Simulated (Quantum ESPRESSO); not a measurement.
## SnS2 (P6_3mc): phonons by level of theory

How much do the vibrations of SnS2 (P6_3mc) move from one level of theory to another?

Calculated with Quantum ESPRESSO 7.5; DFT LDA, scalar-relativistic, plane waves, PseudoDojo norm-conserving pseudopotentials.

This is a report of a sequence of runs, with most program output left out.

### 1. Set-up

It takes space group P6_3mc (No. 186, hexagonal). The conventional cell has a = 3.676 Å, b = 3.676 Å, c = 12.339 Å, α = 90.00°, β = 90.00°, γ = 120.00°. Sn has 6 S at 2.58 Å nearest. S has 3 Sn at 2.58 Å nearest. Nearest to S lie 3 Sn at 2.58 Å. Farther neighbours and most contacts between anions are not listed.

Structure file:

```cif
data_structure
_symmetry_space_group_name_H-M 'P 1'
_symmetry_Int_Tables_number 1
_cell_length_a 3.6758
_cell_length_b 3.6758
_cell_length_c 12.3389
_cell_angle_alpha 90.000
_cell_angle_beta 90.000
_cell_angle_gamma 120.000
_cell_volume 144.39
loop_
_atom_site_label
_atom_site_type_symbol
_atom_site_fract_x
_atom_site_fract_y
_atom_site_fract_z
_atom_site_occupancy
Sn1 Sn 0.33333 0.66667 0.62501 1
Sn2 Sn 0.66667 0.33333 0.12501 1
S3 S 0.66667 0.33333 0.74340 1
S4 S 0.33333 0.66667 0.24340 1
S5 S 0.00000 0.00000 0.00659 1
S6 S 0.00000 0.00000 0.50659 1
```

### 2. A probe with smearing

Before anything dear is run, a loose run with smearing shows whether this is a metal and how far the cell is from rest.

Input file probe.in:

```
&control
   calculation = 'scf'
   prefix = 'x'
   outdir = './tmp'
   pseudo_dir = './pseudo'
   tprnfor = .true.
   tstress = .true.
   verbosity = 'high'
/
&system
   ibrav = 4
   celldm(1) = 6.94634388
   celldm(3) = 3.3567635
   nat = 6
   ntyp = 2
   ecutwfc = 72.0
   occupations = 'smearing'
   smearing = 'gaussian'
   degauss = 0.01
/
&electrons
   conv_thr = 1.0d-07
   mixing_beta = 0.7
   electron_maxstep = 100
/
ATOMIC_SPECIES
 Sn    118.7100  Sn.upf
 S      32.0600  S.upf
ATOMIC_POSITIONS crystal
 Sn     0.333333330   0.666666670   0.625010070
 Sn     0.666666670   0.333333330   0.125010070
 S      0.666666670   0.333333330   0.743404120
 S      0.333333330   0.666666670   0.243404120
 S      0.000000000   0.000000000   0.006587810
 S      0.000000000   0.000000000   0.506587810
K_POINTS automatic
 6 6 2 0 0 0
```

On the command line:

```console
$ OMP_NUM_THREADS=1 mpirun -n 4 pw.x -nk 4 -in probe.in > probe.out
```

Run time: 18 s. Hardware: 4 MPI ranks of Arm Neoverse V2, shared host; 71 s of CPU time.

Numbers from this step:

```
volume per atom   : 24.06 Å³
pressure          : -2.112 GPa
gap on the k-mesh : 1.219 eV
```

A gap of 1.2 eV opens on this mesh, so the crystal is taken as an insulator; the start stands at -2.1 GPa.

### 3. Relaxing the cell and atoms

The relaxation runs at a cutoff a fifth above that of the response, since stress converges more slowly with the basis than frequencies do. Forces and stress are brought to rest with tight thresholds.

Input file relax.in:

```
&control
   calculation = 'vc-relax'
   prefix = 'x'
   outdir = './tmp'
   pseudo_dir = './pseudo'
   tprnfor = .true.
   tstress = .true.
   forc_conv_thr = 2.0d-05
   etot_conv_thr = 1.0d-07
   nstep = 40
/
&system
   ibrav = 4
   celldm(1) = 6.94634388
   celldm(3) = 3.3567635
   nat = 6
   ntyp = 2
   ecutwfc = 86
   occupations = 'fixed'
   nbnd = 28
/
&electrons
   conv_thr = 1.0d-11
   mixing_beta = 0.7
   electron_maxstep = 100
/
&ions
/
&cell
   press_conv_thr = 0.2
/
ATOMIC_SPECIES
 Sn    118.7100  Sn.upf
 S      32.0600  S.upf
ATOMIC_POSITIONS crystal
 Sn     0.333333330   0.666666670   0.625010070
 Sn     0.666666670   0.333333330   0.125010070
 S      0.666666670   0.333333330   0.743404120
 S      0.333333330   0.666666670   0.243404120
 S      0.000000000   0.000000000   0.006587810
 S      0.000000000   0.000000000   0.506587810
K_POINTS automatic
 6 6 2 0 0 0
```

On the command line:

```console
$ OMP_NUM_THREADS=1 mpirun -n 4 pw.x -nk 4 -in relax.in > relax.out
```

Elapsed: 8.1 min, on 4 MPI ranks.

Step by step:

```tsv
step	energy less that of the first step (eV)	largest force (eV/Å)	pressure (GPa)	volume (Å³)
1	0.0000	0.0503	-2.11	144.39
2	-0.0170	0.0578	-1.28	142.84
3	-0.0289	0.1767	-0.16	140.60
4	-0.0324	0.1801	0.12	139.74
5	-0.0380	0.1308	0.28	138.51
6	-0.0424	0.0464	0.17	137.53
7	-0.0462	0.0216	-0.05	136.87
8	-0.0499	0.0588	-0.20	136.31
9	-0.0553	0.0899	-0.32	135.49
10	-0.0628	0.1155	-0.41	134.29
11	-0.0722	0.1307	-0.42	132.54
12	-0.0797	0.1173	-0.27	130.11
13	-0.0812	0.0796	-0.29	130.40
14	-0.0822	0.0217	-0.15	130.64
15	-0.0823	0.0036	-0.04	130.58
16	-0.0823	0.0013	0.00	130.54
17	-0.0823	0.0006	0.00	130.53
18	-0.0823	0.0003	0.00	130.53
19	-0.0822	0.0003	0.00	130.53
```

```tsv
conventional cell, symmetrised	before	after	change
a (Å)	3.676	3.636	-1.1 %
b (Å)	3.676	3.636	-1.1 %
c (Å)	12.339	11.403	-7.6 %
volume (Å³/atom)	24.06	21.76	-9.6 %
```

The atoms that moved most (Å, as changes of fractional coordinates times the final cell):

```tsv
atom	dx	dy	dz	length
S5	0.000	0.000	-0.117	0.117
S6	0.000	0.000	-0.117	0.117
S4	0.000	0.000	0.116	0.116
S3	0.000	0.000	0.116	0.116
```

The relaxed structure:

```
CELL_PARAMETERS angstrom
3.63563 0.00000 0.00000
-1.81782 3.14855 0.00000
0.00000 0.00000 11.40332
ATOMIC_POSITIONS crystal
Sn 0.33333 0.66667 0.62511
Sn 0.66667 0.33333 0.12511
S 0.66667 0.33333 0.75360
S 0.33333 0.66667 0.25360
S 0.00000 0.00000 0.99629
S 0.00000 0.00000 0.49629
```

The last row of the table of steps is pw.x's closing run on a basis chosen anew for the final cell, so its energy can jump.

Read from the output:

* volume per atom: 21.76 Å³
* pressure: -0.001 GPa
* gap on the k-mesh: 0.8094 eV

The volume changes by -9.6 % from the cell with which this run began.

### 4. Ground state

Perturbation theory inherits every error of the wavefunctions, so the threshold is set near the limit of the arithmetic. With a gap, occupations are fixed, which also allows the response to an electric field.

Input file scf.in:

```
&control
   calculation = 'scf'
   prefix = 'x'
   outdir = './tmp'
   pseudo_dir = './pseudo'
   tprnfor = .true.
   tstress = .true.
/
&system
   ibrav = 4
   celldm(1) = 6.87035074
   celldm(3) = 3.13654306
   nat = 6
   ntyp = 2
   ecutwfc = 72.0
   occupations = 'fixed'
   nbnd = 28
/
&electrons
   conv_thr = 1.0d-12
   mixing_beta = 0.7
   electron_maxstep = 100
/
ATOMIC_SPECIES
 Sn    118.7100  Sn.upf
 S      32.0600  S.upf
ATOMIC_POSITIONS crystal
 Sn     0.333333333   0.666666667   0.625112586
 Sn     0.666666667   0.333333333   0.125112586
 S      0.666666667   0.333333333   0.753600381
 S      0.333333333   0.666666667   0.253600381
 S      0.000000000   0.000000000  -0.003710967
 S      0.000000000   0.000000000   0.496289033
K_POINTS automatic
 6 6 2 0 0 0
```

On the command line:

```console
$ OMP_NUM_THREADS=1 mpirun -n 4 pw.x -nk 4 -in scf.in > scf.out
```

It took 24 s on 4 MPI ranks; 96 s of CPU time.

This step gave:

- pressure: -0.007000 GPa

The cell stands at -0.0070 GPa, close enough for phonons.

### 5. Zone-centre response

At q = 0 one unit cell holds all displacements; symmetry groups them into irreducible representations that are solved one by one. The response to a field gives ε∞ and the Born charges, which polar modes need.

Input file ph.in:

```
phonons
&inputph
   prefix = 'x'
   outdir = './tmp'
   fildyn = 'g.dyn'
   tr2_ph = 1.0d-18
   epsil = .true.
/
0.000000000000 0.000000000000 0.000000000000
```

On the command line:

```console
$ OMP_NUM_THREADS=1 mpirun -n 4 ph.x -nk 4 -in ph.in > ph.out
```

The job ended after 24 min (4 MPI ranks; 1.6 h of CPU time).

This step gave:

- miss of the charge sum rule: 0.4621 e
- largest acoustic frequency at the zone centre before the sum rule: -1.17 cm⁻¹
- highest optical zone-centre mode (no LO-TO term): 349.8 cm⁻¹
- lowest optical zone-centre mode: 30.8 cm⁻¹
- mean high-frequency dielectric constant: 9.495
- largest Born charge in size (third of the trace): 3.942 e

Born charge (rows field, columns displacement), before the sum rule (e), principal values of the symmetric part by kind of site:

```tsv
atom	atoms with these values	low	middle	high	mean
Sn1	2	1.98	4.92	4.92	3.94
S3	2	-2.59	-2.59	-0.98	-2.05
S5	2	-2.57	-2.57	-1.06	-2.06
```

In full for S3:

```
-2.59  0.00  0.00
 0.00 -2.59  0.00
 0.00  0.00 -0.98
```

High-frequency dielectric tensor:

```
10.05  0.00  0.00
 0.00 10.05  0.00
 0.00  0.00  8.39
```

The acoustic modes at Γ come out as far as 1.2 cm⁻¹ from zero, where they should vanish, a small numerical error; the Born charges miss their sum rule by 0.46 e, too much: mesh or cutoff is short for the field response.

### 6. Zone-centre analysis

A rigid shift of the crystal must cost nothing, but grids and finite bases break this; the acoustic sum rule is imposed before the matrix is diagonalised again. With Born charges the intensities follow, and the static dielectric tensor.

Input file dynmat.in:

```
&input
   fildyn = 'g.dyn'
   asr = 'crystal'
   fileig = 'dynmat.eig'
   lperm = .true.
/
```

On the command line:

```console
$ dynmat.x -in dynmat.in > dynmat.out
```

Wall time 0.46 s (1 thread).

Numbers from this step:

```yaml
mean_static_dielectric_constant: 16.81
```

Unit eigenvectors of the mass-weighted matrix after the sum rule; no LO-TO term. Modes at Γ, with each element's share of the kinetic energy:

```tsv
mode	frequency (cm⁻¹)	Sn %	S %
1	0.0	65	35
2	0.0	65	35
3	0.0	65	35
4	30.8	69	31
5	30.8	69	31
6	46.9	66	34
7	193.1	2	98
8	193.1	2	98
9	202.4	8	92
10	202.4	8	92
11	207.2	27	73
12	207.2	27	73
13	216.5	29	71
14	216.5	29	71
15	304.5	0	100
16	305.2	0	100
17	336.7	35	65
18	349.8	34	66
```

Displacements in mode 4 (30.8 cm⁻¹), the largest set to 1:
```
Sn1 -0.99  1.00  0.00
Sn2  0.99 -1.00  0.00
S3  -0.87  0.88  0.00
S4   0.87 -0.88  0.00
S5   0.94 -0.95  0.00
S6  -0.94  0.95  0.00
```

Displacements in mode 12 (207.2 cm⁻¹), the largest set to 1:
```
Sn1  0.08 -0.33  0.00
Sn2  0.08 -0.33  0.00
S3  -0.24  1.00  0.00
S4  -0.24  1.00  0.00
S5  -0.05  0.21  0.00
S6  -0.05  0.21  0.00
```

Degenerate modes summed, no LO-TO term. Infrared lines, with heights relative to the strongest:

```tsv
position (cm⁻¹)	lines merged	IR intensity, relative
31	2	0.0
47	1	0.0
193	2	0.0
202	2	28
207	2	100
216	2	0.0
305	2	0.1
337	1	10
350	1	0.0
```

Static dielectric tensor (ions relaxed, fixed cell):

```
20.71  0.00  0.00
 0.00 20.71  0.00
 0.00  0.00  9.02
```

The rule moves no optical mode by more than 0.1 cm⁻¹.

### 7. The LO-TO splitting (1 0 0)

A longitudinal polar mode sets up a macroscopic field that stiffens it; the term hangs on the direction from which q goes to zero.

Input file dynmat.in:

```
&input
   fildyn = 'g.dyn'
   asr = 'crystal'
   fileig = 'dynmat.eig'
   q(1) = 1.0
   q(2) = 0.0
   q(3) = 0.0
/
```

On the command line:

```console
$ dynmat.x -in dynmat.in > dynmat.out
```

The job ended after 0.46 s (1 thread).

Numbers from this step:

| Quantity | Value |
| --- | --- |
| highest mode moved by the LO-TO term | 296.0 cm⁻¹ |

Zone-centre frequencies as printed; negative means imaginary. Modes:

```tsv
mode	frequency (cm⁻¹)
1	0
2	0
3	0
4	30.8
5	30.8
6	46.91
7	193.1
8	193.1
9	202.4
10	203.4
11	207.2
12	216.5
13	216.5
14	296
15	304.5
16	305.2
17	336.7
18	349.8
```

The field moves 2 modes; the highest of them now lies at 296 cm⁻¹, where the highest that moved away lay at 207.

### 8. Modes along a direction of q (0 0 1)

Input file dynmat.in:

```
&input
   fildyn = 'g.dyn'
   asr = 'crystal'
   fileig = 'dynmat.eig'
   q(1) = 0.0
   q(2) = 0.0
   q(3) = 1.0
/
```

On the command line:

```console
$ dynmat.x -in dynmat.in > dynmat.out
```

The job ended after 0.46 s (1 thread).

Numbers from this step:

```
highest mode moved by the LO-TO term : 349.2 cm⁻¹
```

Zone-centre frequencies as printed; negative means imaginary. Modes:

```tsv
mode	frequency (cm⁻¹)
1	0
2	0
3	0
4	30.8
5	30.8
6	46.91
7	193.1
8	193.1
9	202.4
10	202.4
11	207.2
12	207.2
13	216.5
14	216.5
15	304.6
16	305.2
17	349.2
18	349.8
```

The field moves 2 modes; the highest of them now lies at 349 cm⁻¹, where the highest that moved away lay at 337.

### 9. The LO-TO splitting (1 1 1)

Input file dynmat.in:

```
&input
   fildyn = 'g.dyn'
   asr = 'crystal'
   fileig = 'dynmat.eig'
   q(1) = 1.0
   q(2) = 1.0
   q(3) = 1.0
/
```

On the command line:

```console
$ dynmat.x -in dynmat.in > dynmat.out
```

The job ended after 0.46 s (1 thread).

This step gave:

```yaml
highest_mode_moved_by_the_lo_to_term: 343.1 cm⁻¹
```

Zone-centre frequencies as printed; negative means imaginary. Modes:

```tsv
mode	frequency (cm⁻¹)
1	0
2	0
3	0
4	30.8
5	30.8
6	46.91
7	193.1
8	193.1
9	202.4
10	203.4
11	207.2
12	216.5
13	216.5
14	269.2
15	304.6
16	305.2
17	343.1
18	349.8
```

The field moves 4 modes; the highest of them now lies at 343 cm⁻¹, where the highest that moved away lay at 337.

### 10. Relaxation, PBE, PseudoDojo NC

Each level has its own equilibrium cell, and frequencies belong to that cell.

The potential files change with the level, under the same file names as before.

This step: DFT PBE, scalar-relativistic, plane waves, PseudoDojo norm-conserving pseudopotentials (Quantum ESPRESSO 7.5).

Input file relax.in:

```
&control
   calculation = 'vc-relax'
   prefix = 'x'
   outdir = './tmp'
   pseudo_dir = './pseudo'
   tprnfor = .true.
   tstress = .true.
   forc_conv_thr = 2.0d-05
   etot_conv_thr = 1.0d-07
   nstep = 40
/
&system
   ibrav = 4
   celldm(1) = 6.87035074
   celldm(3) = 3.13654306
   nat = 6
   ntyp = 2
   ecutwfc = 86
   occupations = 'fixed'
   nbnd = 28
/
&electrons
   conv_thr = 1.0d-11
   mixing_beta = 0.7
   electron_maxstep = 100
/
&ions
/
&cell
   press_conv_thr = 0.2
/
ATOMIC_SPECIES
 Sn    118.7100  Sn.upf
 S      32.0600  S.upf
ATOMIC_POSITIONS crystal
 Sn     0.333333333   0.666666667   0.625112586
 Sn     0.666666667   0.333333333   0.125112586
 S      0.666666667   0.333333333   0.753600381
 S      0.333333333   0.666666667   0.253600381
 S      0.000000000   0.000000000  -0.003710967
 S      0.000000000   0.000000000   0.496289033
K_POINTS automatic
 6 6 2 0 0 0
```

On the command line:

```console
$ OMP_NUM_THREADS=1 mpirun -n 4 pw.x -nk 4 -in relax.in > relax.out
```

Run time: 7.4 min. Hardware: 4 MPI ranks; 30 min of CPU time.

Step by step:

```tsv
step	energy less that of the first step (eV)	largest force (eV/Å)	pressure (GPa)	volume (Å³)
1	0.0000	0.2321	5.35	130.53
2	-0.0903	0.0761	2.64	134.13
3	-0.1287	0.2831	0.49	137.94
4	-0.1400	0.2984	-0.08	139.56
5	-0.1526	0.2659	-0.39	141.09
6	-0.1682	0.1844	-0.52	142.94
7	-0.1836	0.0559	-0.43	145.08
8	-0.1953	0.0759	-0.12	147.05
9	-0.2068	0.1584	0.20	148.63
10	-0.2235	0.2032	0.54	150.58
11	-0.2431	0.1692	0.75	153.34
12	-0.2521	0.0627	0.51	155.85
13	-0.2541	0.0070	0.20	157.38
14	-0.2546	0.0077	0.02	158.39
15	-0.2546	0.0029	-0.01	158.65
16	-0.2546	0.0004	0.00	158.66
17	-0.2546	0.0002	0.00	158.66
18	-0.2578	0.0002	0.05	158.66
```

```tsv
cell as run	before	after	change
a (Å)	3.636	3.710	+2.0 %
b (Å)	3.636	3.710	+2.0 %
c (Å)	11.403	13.314	+16.8 %
volume (Å³/atom)	21.76	26.44	+21.6 %
```

The atoms that moved most (Å, as changes of fractional coordinates times the final cell):

```tsv
atom	dx	dy	dz	length
S6	0.000	0.000	0.236	0.236
S5	0.000	0.000	0.236	0.236
S3	0.000	0.000	-0.235	0.235
S4	0.000	0.000	-0.235	0.235
```

The relaxed structure:

```cif
data_structure
_symmetry_space_group_name_H-M 'P 1'
_symmetry_Int_Tables_number 1
_cell_length_a 3.7095
_cell_length_b 3.7095
_cell_length_c 13.3141
_cell_angle_alpha 90.000
_cell_angle_beta 90.000
_cell_angle_gamma 120.000
_cell_volume 158.66
loop_
_atom_site_label
_atom_site_type_symbol
_atom_site_fract_x
_atom_site_fract_y
_atom_site_fract_z
_atom_site_occupancy
Sn1 Sn 0.33333 0.66667 0.62500 1
Sn2 Sn 0.66667 0.33333 0.12500 1
S3 S 0.66667 0.33333 0.73598 1
S4 S 0.33333 0.66667 0.23598 1
S5 S 0.00000 0.00000 0.01402 1
S6 S 0.00000 0.00000 0.51402 1
```

Read from the output:

* volume per atom: 26.44 Å³
* pressure: 0.05367 GPa
* gap on the k-mesh: 1.452 eV

The volume changes by +21.6 % from the cell with which this run began.

### 11. Self-consistent run for the response, PBE, PseudoDojo NC

Input file scf.in:

```
&control
   calculation = 'scf'
   prefix = 'x'
   outdir = './tmp'
   pseudo_dir = './pseudo'
   tprnfor = .true.
   tstress = .true.
/
&system
   ibrav = 4
   celldm(1) = 7.00997241
   celldm(3) = 3.58917175
   nat = 6
   ntyp = 2
   ecutwfc = 72.0
   occupations = 'fixed'
   nbnd = 28
/
&electrons
   conv_thr = 1.0d-12
   mixing_beta = 0.7
   electron_maxstep = 100
/
ATOMIC_SPECIES
 Sn    118.7100  Sn.upf
 S      32.0600  S.upf
ATOMIC_POSITIONS crystal
 Sn     0.333333333   0.666666667   0.625001073
 Sn     0.666666667   0.333333333   0.125001073
 S      0.666666667   0.333333333   0.735983432
 S      0.333333333   0.666666667   0.235983432
 S      0.000000000   0.000000000   0.014017495
 S      0.000000000   0.000000000   0.514017495
K_POINTS automatic
 6 6 2 0 0 0
```

On the command line:

```console
$ OMP_NUM_THREADS=1 mpirun -n 4 pw.x -nk 4 -in scf.in > scf.out
```

It took 30 s on 4 MPI ranks.

Read from the output:

| Quantity | Value |
| --- | --- |
| pressure | 0.04967 GPa |

### 12. Linear response at Γ, PBE, PseudoDojo NC

It starts from a fresh copy of the ground state of step 11.

ph.in is that of step 5.

On the command line:

```console
$ OMP_NUM_THREADS=1 mpirun -n 4 ph.x -nk 4 -in ph.in > ph.out
```

Wall time 28 min (4 MPI ranks); 1.9 h of CPU time.

Read from the output:

```yaml
miss_of_the_charge_sum_rule: 0.3525 e
largest_acoustic_frequency_at_the_zone_centre_before_the_sum_rule: -1.99 cm⁻¹
highest_optical_zone_centre_mode_no_lo_to_term: 342.1 cm⁻¹
lowest_optical_zone_centre_mode: 8.98 cm⁻¹
mean_high_frequency_dielectric_constant: 6.544
largest_born_charge_in_size_third_of_the_trace: 3.703 e
```

Born charge (rows field, columns displacement), before the sum rule (e), principal values of the symmetric part by kind of site:

```tsv
atom	atoms with these values	low	middle	high	mean
Sn1	2	1.25	4.93	4.93	3.70
S3	4	-2.56	-2.56	-0.62	-1.91
```

In full for Sn1:

```
4.93 0.00 0.00
0.00 4.93 0.00
0.00 0.00 1.25
```

The acoustic modes at Γ come out as far as 2.0 cm⁻¹ from zero, where they should vanish, a small numerical error; the Born charges miss their sum rule by 0.35 e, too much: mesh or cutoff is short for the field response.

### 13. Modes with the sum rule, PBE, PseudoDojo NC

Input file dynmat.in:

```
&input
   fildyn = 'g.dyn'
   asr = 'crystal'
   fileig = 'dynmat.eig'
   lperm = .true.
/
```

On the command line:

```console
$ dynmat.x -in dynmat.in > dynmat.out
```

Run time: 0.46 s. Hardware: 1 thread.

Unit eigenvectors of the mass-weighted matrix after the sum rule; no LO-TO term. Modes at Γ, with each element's share of the kinetic energy:

```tsv
mode	frequency (cm⁻¹)	Sn %	S %
1	0.0	65	35
2	0.0	65	35
3	0.0	65	35
4	9.0	65	35
5	9.0	65	35
6	17.5	65	35
7	186.7	0	100
8	186.7	0	100
9	187.7	0	100
10	187.7	0	100
11	193.6	35	65
12	193.6	35	65
13	194.5	35	65
14	194.5	35	65
15	293.9	0	100
16	294.5	0	100
17	332.4	35	65
18	342.1	35	65
```

With PBE and PseudoDojo NC the highest optical mode lies at 342 cm⁻¹, -2.2 % from the first level, in a cell 21.6 % larger.

### 14. A frozen mode, PBE, PseudoDojo NC

The atoms are moved along one mode, by 0.015 Å at most in any Cartesian component, and the restoring forces give its frequency without the response code: a check of the response kernel of this functional.

Input file frozen.in:

```
&control
   calculation = 'scf'
   prefix = 'x'
   outdir = './tmp'
   pseudo_dir = './pseudo'
   tprnfor = .true.
/
&system
   ibrav = 4
   celldm(1) = 7.00997241
   celldm(3) = 3.58917175
   nat = 6
   ntyp = 2
   ecutwfc = 72.0
   occupations = 'fixed'
   nbnd = 28
/
&electrons
   conv_thr = 1.0d-11
   mixing_beta = 0.7
   electron_maxstep = 100
/
ATOMIC_SPECIES
 Sn    118.7100  Sn.upf
 S      32.0600  S.upf
ATOMIC_POSITIONS crystal
 Sn     0.333333333   0.666666667   0.625605522
 Sn     0.666666667   0.333333333   0.124396624
 S      0.666666667   0.333333333   0.734862377
 S      0.333333333   0.666666667   0.237104488
 S      0.000000000   0.000000000   0.015144120
 S      0.000000000   0.000000000   0.512890869
K_POINTS automatic
 6 6 2 0 0 0
```

On the command line:

```console
$ OMP_NUM_THREADS=1 mpirun -n 4 pw.x -nk 4 -in frozen.in > frozen.out
```

Wall time 31 s (4 MPI ranks).

Numbers from this step:

```yaml
gap_on_the_k_mesh: 1.441 eV
frequency_from_the_forces: 342 cm⁻¹
frequency_from_linear_response: 342.1 cm⁻¹
```

The forces give 342.0 cm⁻¹ against 342.1 cm⁻¹ from linear response after the sum rule.

### 15. A frozen mode, PBE, PseudoDojo NC

Input file frozen.in:

```
&control
   calculation = 'scf'
   prefix = 'x'
   outdir = './tmp'
   pseudo_dir = './pseudo'
   tprnfor = .true.
/
&system
   ibrav = 4
   celldm(1) = 7.00997241
   celldm(3) = 3.58917175
   nat = 6
   ntyp = 2
   ecutwfc = 72.0
   occupations = 'fixed'
   nbnd = 28
/
&electrons
   conv_thr = 1.0d-11
   mixing_beta = 0.7
   electron_maxstep = 100
/
ATOMIC_SPECIES
 Sn    118.7100  Sn.upf
 S      32.0600  S.upf
ATOMIC_POSITIONS crystal
 Sn     0.337054133   0.666020960   0.625001073
 Sn     0.662945867   0.333979040   0.125001073
 S      0.670338533   0.332695421   0.735983432
 S      0.329661467   0.667304579   0.235983432
 S     -0.003702468   0.000642673   0.014017495
 S      0.003702468  -0.000642673   0.514017495
K_POINTS automatic
 6 6 2 0 0 0
```

It took 62 s on 4 MPI ranks; 4.1 min of CPU time.

Numbers from this step:

```yaml
gap_on_the_k_mesh: 1.449 eV
frequency_from_the_forces: 8.9 cm⁻¹
frequency_from_linear_response: 9 cm⁻¹
```

The forces give 8.9 cm⁻¹ against 9.0 cm⁻¹ from linear response after the sum rule.

(Continued in part 2 of 2.)

[Host names and launcher messages were left out of these logs when they were recorded.]

[Logs are printed without paths, hosts, clocks, repeated set-up lines and the standing remarks that a program may print on its own settings, such as how far it seeks lower states.]

[Hosts, paths, dates, database ids (printed as entryN), source tags and the programs' standing remarks are cut or masked in the printed files.]
